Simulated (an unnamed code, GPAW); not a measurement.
# Optical response of a layer of TiTeO (model structure), part 3 of 3

Wanted: the polarisability per area and the absorbance of a TiTeO (model structure) sheet. The cell was made here by substitution or stacking, whether or not such a phase is known. The cell is first relaxed with the unnamed code.

GPAW 26.7.0; DFT, RPBE, plane-wave PAW (GPAW data sets), scalar-relativistic, RPA, optical limit.

So far. Step 3 (Ground state): There are states at the Fermi level within the smearing, so the occupations stay smeared and the carriers get a Drude term.

## Step 5: Dielectric function, RPA (continued)

Table of absorbance of the free sheet, E ∥ x by photon energy; read off at these points:

```
photon energy (eV)  absorbance of the free sheet, E ∥ x (%)
              0.50                                     2.13
              1.00                                     6.79
              1.50                                     7.18
              1.84                                     10.7
              2.00                                     9.80
              2.50                                     6.62
              3.00                                     8.02
              3.50                                     8.18
              3.59                                     8.35
              4.00                                     6.51
              4.50                                     7.41
              4.70                                     8.61
              5.00                                     8.30
              5.50                                     7.75
              6.00                                     6.56
              6.50                                     7.76
              7.00                                     10.3
              7.50                                     13.3
              7.67                                     13.4
              8.00                                     11.7
              8.50                                     8.62
              9.00                                     6.32
              9.50                                     6.05
             10.00                                     4.96
             10.50                                     4.87
             11.00                                     4.63
             11.50                                     4.83
             12.00                                     4.36
             12.50                                     4.04
             13.00                                     3.86
             13.50                                     3.98
             14.00                                     3.91
             14.50                                     3.77
             15.00                                     3.99
             15.50                                     3.73
             16.00                                     3.39
             16.50                                     3.40
```

The Im polarisability per area has structure finer than the step of the table below, so its rows give means over 0.5 eV, whole bins alone (the curve runs from 0.305 to 16.5 eV). Peaks (eV: height): E ∥ x 0.81: 13.7, 1.80: 10.3; E ∥ z 11.40: 0.249.

Table of Im polarisability per area by photon energy; means over each step:

```
photon energy (eV)  E ∥ x (Å)  E ∥ z (Å)
               1.0       11.3    0.00106
               1.5       8.52    0.00176
               2.0       8.40    0.00265
               2.5       4.69    0.00437
               3.0       4.42    0.00675
               3.5       3.91    0.00694
               4.0       2.83    0.00720
               4.5       2.78    0.00966
               5.0       2.86     0.0144
               5.5       2.40     0.0213
               6.0       1.87     0.0439
               6.5       2.02     0.0546
               7.0       2.60     0.0580
               7.5       3.19     0.0833
               8.0       2.63      0.125
               8.5       1.76      0.132
               9.0       1.21      0.121
               9.5       1.04      0.133
              10.0      0.836      0.158
              10.5      0.772      0.180
              11.0      0.711      0.208
              11.5      0.688      0.241
              12.0      0.606      0.199
              12.5      0.536      0.173
              13.0      0.487      0.171
              13.5      0.480      0.201
              14.0      0.454      0.227
              14.5      0.427      0.250
              15.0      0.433      0.247
              15.5      0.395      0.233
              16.0      0.348      0.267
```

Table of Re polarisability per area by photon energy:

```
photon energy (eV)  E ∥ x (Å)  E ∥ z (Å)
               0.5       10.3      0.344
               1.0       3.63      0.346
               1.5       4.18      0.348
               2.0     -0.941      0.351
               2.5     -0.241      0.355
               3.0     -0.275      0.358
               3.5     -0.138      0.362
               4.0     -0.651      0.370
               4.5      0.426      0.380
               5.0     -0.212      0.391
               5.5     -0.511      0.408
               6.0     -0.296      0.418
               6.5      0.318      0.414
               7.0      0.393      0.430
               7.5     -0.490      0.451
               8.0      -1.54      0.441
               8.5      -1.62      0.416
               9.0      -1.44      0.420
               9.5      -1.14      0.433
              10.0      -1.04      0.447
              10.5     -0.880      0.430
              11.0     -0.820      0.446
              11.5     -0.784      0.384
              12.0     -0.728      0.355
              12.5     -0.709      0.379
              13.0     -0.616      0.417
              13.5     -0.574      0.438
              14.0     -0.558      0.444
              14.5     -0.513      0.439
              15.0     -0.502      0.427
              15.5     -0.513      0.456
              16.0     -0.494      0.521
              16.5     -0.449      0.546
```

## Step 6: Results

```
strongest absorbance peak : 7.66 eV
peak absorbance           : 13.4 %
```

**Reading.** At this level (RPBE, RPA) the TiTeO sheet is metallic or nearly so and absorbs 7.6 % of green light at normal incidence. In the base run the highest peak of the absorbance, the carriers’ rise at the lowest energies apart, is 13.4 % of normally incident light, at 7.66 eV (E ∥ x, up to 17 eV). The carriers' damping of 0.03 eV is typed, not computed; it shapes the response at the lowest energies. The run has no spin polarisation; magnetic order or correlation, untested here, could change the spectrum. Spin-orbit coupling is left out although heavy atoms are present. The sum runs over mesh points, so small or evenly spaced maxima can still be ripples of the mesh. The curves end at 17 eV, about where the summed bands run out. GPAW gives the polarisability directly, with the Coulomb interaction cut off across the sheet. In this version of GPAW the matrix elements of the optical limit are incomplete, which can lower ε − 1 by up to a tenth where first-row anions or d states rule, and shift it by more in d metals. GPAW's carrier term has the form −ωp²/(ω + i·rate)², which damps like twice the rate and fails at low energy, so the curves leave the lowest energies out.

Measured cost of this study's runs, whether or not they are used above (RPBE, TiTeO, 3 atoms), all on 1 thread of Arm Neoverse V1, shared host:

| program | run | k-mesh | cutoff | local-field cutoff | wall time |
| --- | --- | --- | --- | --- | --- |
| unnamed code | cell relaxation | 8×8×1 | 420 eV | – | 59 s |

Each time is that of one step. Some steps read the files of earlier runs, which need not all be listed here.

[Machine, clock and banner lines and Python warnings are left out of the logs.]

[Logs are printed without paths, hosts, clocks, repeated set-up lines and the standing remarks that a program may print on its own settings, such as how far it seeks lower states.]

[Hosts, paths, dates, database ids (printed as entryN), source tags and the programs' standing remarks are cut or masked in the printed files.]
